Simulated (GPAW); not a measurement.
Two runs on LiBr (Fm-3m).

```
Li Br
1.0
     0.00000    2.75065    2.75065
     2.75065    0.00000    2.75065
     2.75065    2.75065    0.00000
Li Br
1 1
Direct
  0.00000 0.00000 0.00000
  0.50000 0.50000 0.50000
```

The cell and positions come from the Crystallography Open Database and are kept as given unless a step says otherwise.

The first (GPAW, G0W0 on PBE, PAW, 4×4×4 mesh, 132 bands, screening to 125 eV, Godby-Needs plasmon pole) moved the gap on the mesh from 4.94 eV to 7.12 eV.

**Question.** What gap does the second give (GPAW, G0W0 with rALDA vertex on PBE, PAW, 4×4×4 mesh, 61 bands, screening to 75 eV, Godby-Needs plasmon pole)?

7.09 eV, that is −0.03 eV from the first. 

These stock PAW sets were not made for GW; the filled d or f shell of Br lies in the frozen core, which bears on start and correction.

In the G0W0 with rALDA vertex run levels were corrected at 1 k point alone, so a gap called «on the mesh» is the least over those, and an edge elsewhere would be missed.

Wall times in the study that this comes from, which may hold more runs than are used here (GPAW, PBE, LiBr, 2 atoms, k-mesh 4×4×4, cutoff 600 eV), all on 4 MPI ranks of Arm Neoverse V2, shared host:

| run | bands | screening cutoff | frequencies | wall time |
| --- | --- | --- | --- | --- |
| states at fixed density | 142 | – | – | 7.8 s |
| GW | 132 | 125 eV | plasmon pole | 81 s |
| GW | 61 | 75 eV | plasmon pole | 22 s |

Each time is that of one step. Some steps read the files of earlier runs, which need not all be listed here.

[Paths, hosts, dates, memory and timing lines, banners, echoed tables and standing remarks are left out of the program output.]

[Logs are printed without paths, hosts, clocks, repeated set-up lines and the standing remarks that a program may print on its own settings, such as how far it seeks lower states.]

[Runs of the session that timed out or met a known fault of the program may be left out.]

[Hosts, paths, dates, database ids (printed as entryN), source tags and the programs' standing remarks are cut or masked in the printed files.]
